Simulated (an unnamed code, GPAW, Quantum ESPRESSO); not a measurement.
# Monolayer GeS: surface electronic structure, part 9 of 9

Wanted: the bands by layer, the work function or ionisation potential, and valence spectra of monolayer GeS.

unnamed code, Quantum ESPRESSO 7.5 and GPAW 26.7.0; DFT, LDA, plane-wave PAW, default files, scalar-relativistic (the session's first sound run).

So far. Step 2 (The crystal that the slab is cut from): At this lattice the functional leaves a pressure of -3.4 GPa, which narrows the bands against the functional's own equilibrium. Step 4 (Layer-resolved bands, DOS and potential): The largest force component on a free atom is 0.023 eV/Å, so the atoms are at rest for these settings too.

### 10. GPAW with atomic orbitals (continued)

Level of this step: DFT, LDA, PAW datasets of GPAW, numerical atomic orbitals (LCAO), scalar-relativistic (GPAW).

Peaks of A(k,E) at the labelled points: for each region the eleven nearest the zero at most, each over 6 % of that point's highest, and the highest may be left out; weight and spread sum the levels within three half widths or 0.3 eV, so near peaks share levels. Peaks of the spectral function, the first 40 of 54 rows:

| point | weight on | E (eV) | A (1/eV) | weight near the peak | rms spread of levels (eV) |
| --- | --- | --- | --- | --- | --- |
| X | total | -3.1 | 7.989 | 2 | 0 |
| X | total | -2.18 | 7.968 | 2 | 0 |
| X | total | -0.58 | 7.998 | 2 | 0 |
| X | total | 1.76 | 13.37 | 4 | 0.035 |
| X | total | 3.6 | 7.992 | 2 | 0 |
| X | top | -3.1 | 1.597 | 0.402 | 0 |
| X | top | -2.18 | 0.542 | 0.134 | 0 |
| X | top | -0.58 | 1 | 0.25 | 0 |
| X | top | 1.74 | 1.579 | 0.47 | 0.035 |
| X | top | 3.6 | 2.087 | 0.523 | 0 |
| X | middle | -3.1 | 2.249 | 0.565 | 0 |
| X | middle | -2.18 | 1.379 | 0.344 | 0 |
| X | middle | -0.58 | 1.634 | 0.409 | 0 |
| X | middle | 1.76 | 1.386 | 0.411 | 0.035 |
| X | middle | 3.6 | 1.313 | 0.329 | 0 |
| Γ | total | -5.56 | 3.996 | 1 | 0 |
| Γ | total | -3.94 | 11.42 | 3 | 0.018 |
| Γ | total | -2.1 | 7.817 | 2 | 0.008 |
| Γ | total | -0.62 | 3.997 | 1 | 0 |
| Γ | total | 1.94 | 3.942 | 1 | 0 |
| Γ | top | -5.56 | 0.597 | 0.15 | 0 |
| Γ | top | -3.94 | 1.334 | 0.353 | 0.017 |
| Γ | top | -2.1 | 0.756 | 0.193 | 0.008 |
| Γ | top | -0.62 | 0.948 | 0.238 | 0 |
| Γ | top | 1.94 | 1.214 | 0.309 | 0 |
| Γ | middle | -5.56 | 0.859 | 0.215 | 0 |
| Γ | middle | -3.94 | 2.167 | 0.569 | 0.017 |
| Γ | middle | -2.1 | 0.567 | 0.144 | 0.008 |
| Γ | middle | -0.62 | 0.672 | 0.169 | 0 |
| Γ | middle | 1.94 | 0.654 | 0.166 | 0 |
| Y | total | -3.1 | 7.959 | 2 | 0 |
| Y | total | -2.16 | 8.042 | 2 | 0 |
| Y | total | -0.58 | 7.897 | 2 | 0 |
| Y | total | 1.78 | 13.44 | 4 | 0.034 |
| Y | total | 3.6 | 7.976 | 2 | 0 |
| Y | top | -3.1 | 1.594 | 0.403 | 0 |
| Y | top | -2.16 | 0.546 | 0.134 | 0 |
| Y | top | -0.58 | 0.986 | 0.25 | 0 |
| Y | top | 1.76 | 1.591 | 0.469 | 0.034 |
| Y | top | 3.6 | 2.082 | 0.523 | 0 |

From the valence-band maximum. The planar mean, electrostatic potential by z:

| z (Å) | planar mean, electrostatic potential (eV) |
| --- | --- |
| 0.0 | 4.89 |
| 0.5 | 4.89 |
| 1.0 | 4.89 |
| 1.5 | 4.89 |
| 2.0 | 4.89 |
| 2.5 | 4.89 |
| 3.0 | 4.89 |
| 3.5 | 4.89 |
| 4.0 | 4.89 |
| 4.5 | 4.89 |
| 5.0 | 4.88 |
| 5.5 | 4.82 |
| 6.0 | 4.46 |
| 6.5 | 2.65 |
| 7.0 | -4.93 |
| 7.5 | -21.1 |
| 8.0 | -10.1 |
| 8.5 | -0.0412 |
| 9.0 | -0.299 |
| 9.5 | -11.1 |
| 10.0 | -20.6 |
| 10.5 | -4.14 |
| 11.0 | 2.86 |
| 11.5 | 4.51 |
| 12.0 | 4.83 |
| 12.5 | 4.88 |
| 13.0 | 4.89 |
| 13.5 | 4.89 |
| 14.0 | 4.89 |
| 14.5 | 4.89 |
| 15.0 | 4.89 |
| 15.5 | 4.89 |
| 16.0 | 4.89 |
| 16.5 | 4.89 |
| 17.0 | 4.89 |

The DOS has structure finer than the step of the table below, so its rows give means over 0.5 eV, whole bins alone (the curve runs from -15.9 to 6.79 eV). Peaks (eV: height): -12.51: 4.91, -3.61: 4.02, -2.41: 5.87, -0.71: 5.04, 3.79: 4.43, 4.09: 4.93, 5.29: 4.83.

DOS against E, zero at the valence-band maximum; means over each step:

| E (eV) | DOS (states/eV/cell) |
| --- | --- |
| -15.5 | 0 |
| -15.0 | 0.0147 |
| -14.5 | 0.672 |
| -14.0 | 0.969 |
| -13.5 | 1.18 |
| -13.0 | 1.86 |
| -12.5 | 3.26 |
| -12.0 | 0.0477 |
| -11.5 | 0 |
| -11.0 | 0 |
| -10.5 | 0 |
| -10.0 | 0 |
| -9.5 | 0 |
| -9.0 | 0.213 |
| -8.5 | 2.50 |
| -8.0 | 1.63 |
| -7.5 | 2.00 |
| -7.0 | 0.693 |
| -6.5 | 0.433 |
| -6.0 | 0.925 |
| -5.5 | 0.898 |
| -5.0 | 0.683 |
| -4.5 | 1.22 |
| -4.0 | 3.05 |
| -3.5 | 2.89 |
| -3.0 | 2.27 |
| -2.5 | 3.95 |
| -2.0 | 2.72 |
| -1.5 | 0.702 |
| -1.0 | 2.70 |
| -0.5 | 2.21 |
| 0.0 | 0.289 |
| 0.5 | 0.00166 |
| 1.0 | 0.195 |
| 1.5 | 1.99 |
| 2.0 | 2.40 |
| 2.5 | 2.42 |
| 3.0 | 2.28 |
| 3.5 | 1.99 |
| 4.0 | 3.72 |
| 4.5 | 2.34 |
| 5.0 | 2.40 |
| 5.5 | 2.35 |
| 6.0 | 1.07 |
| 6.5 | 0.704 |

Levels are drawn here with a half width of 0.08 eV, so heights of A(k,E) don't compare between steps with other widths.

### 11. The programs side by side

Each program ran the same cell and functional with its own potentials and basis. Levels are from each run's zero of energy. The LCAO run uses a double-zeta polarised basis, which isn't converged: its levels can miss those of plane waves by tenths of an eV or more, filled ones included.

| quantity | unnamed code | QE | GPAW | GPAW LCAO |
| --- | --- | --- | --- | --- |
| ionisation potential, upper face (eV) | 4.79 | 4.79 | 4.78 | 4.89 |
| level at X (eV) | -2.12 | -2.12 | -2.14 | -2.17 |
| level at X (eV) | -0.58 | -0.58 | -0.58 | -0.58 |
| level at X (eV) | 1.72 | 1.72 | 1.71 | 1.73 |
| level at X (eV) | 1.78 | 1.78 | 1.77 | 1.79 |
| level at Γ (eV) | -2.09 | -2.10 | -2.10 | -2.10 |
| level at Γ (eV) | -2.08 | -2.08 | -2.08 | -2.10 |
| level at Γ (eV) | -0.66 | -0.67 | -0.67 | -0.62 |
| level at Γ (eV) | 1.69 | 1.69 | 1.68 | 1.93 |
| level at Y (eV) | -2.11 | -2.11 | -2.13 | -2.16 |
| level at Y (eV) | -0.57 | -0.57 | -0.57 | -0.57 |
| level at Y (eV) | 1.73 | 1.73 | 1.73 | 1.74 |
| level at Y (eV) | 1.79 | 1.79 | 1.79 | 1.81 |

### 12. Summary of results

- ionisation potential: 4.79 eV
- electron affinity (Kohn–Sham): 3.61 eV

What this shows: The valence top of monolayer GeS lies 4.79 eV below the vacuum and the lowest empty level 3.61 eV. The gap on the path is nearly direct (the least direct gap, at a point between X and Γ, is within 0.03 eV). The scalar-relativistic gap is 0.69 eV wider than in the crystal as given, the usual direction, since the bands that disperse along the stacking narrow in few sheets; relaxation of the sheet may add to it. At 21.2 eV the valence spectrum has its highest listed peaks within 10.8 eV at 0.8 eV (S 3p), 2.4 eV (S 3p) and 3.6 eV (S 3p). At 1486.7 eV the valence spectrum has its highest listed peaks within 13 eV at 0.7 eV (mixed, Ge 4s leading), 2.4 eV (S 3p), 7.7 eV (Ge 4s), 8.2 eV (Ge 4s) and 12.6 eV (S 3s), and the deeper Ge 3d line at 24.6 eV is higher still (without the spin–orbit splitting that a measurement shows). The shell named is the one with most of the intensity, cross sections included, not always the one with most states there. In the main run, from 1486.7 eV towards hard X-rays the Ge 4s share grows by 27 points, as its cross section falls more slowly with photon energy than those of the shells it gains on. The plane-wave programs agree on the ionisation potential, upper face to 0.01 eV. Over the 12 levels in this table, those of QE differ from the unnamed code's by 0.002 eV on average and 0.002 eV at most, matching each to the nearest level within 0.3 eV. Over the 12 levels in this table, those of GPAW differ from the unnamed code's by 0.008 eV on average and 0.021 eV at most, matching each to the nearest level within 0.3 eV. Over the 12 levels in this table, those of GPAW LCAO differ from the unnamed code's by 0.038 eV on average and 0.246 eV at most, matching each to the nearest level within 0.3 eV. The structure comes from a computed Materials Project entry, not from a measurement. The in-plane lattice is the parent's, not this functional's own, and band edges are sensitive to such strain. Semilocal functionals put filled localised shells such as Ge 3d too near the top of the filled states. The affinity uses the Kohn–Sham gap, which is too small, so the true affinity is lower and the true ionisation potential usually higher.

Wall times in the study that this comes from, which may hold more runs than are used here (GeS, 4 atoms), on shared hosts:

| program | run | level | k-mesh | cutoff | hardware | wall time |
| --- | --- | --- | --- | --- | --- | --- |
| unnamed code | SCF, states at listed k-points, fields at the nuclei and DOS | LDA | 8×8×1 | 420 eV | 4 threads of AMD EPYC 9R45 (Zen 5) | 2.9 s |

Each time is that of one step. Some steps read the files of earlier runs, which need not all be listed here.

[Hosts, paths, dates, database ids (printed as entryN), source tags and the programs' standing remarks are cut or masked in the printed files.]

[Maps of the electrostatic potential energy from the unnamed code leave out the sawtooth potential of an applied field or a dipole correction, so their vacuum need not be flat; work functions include it.]
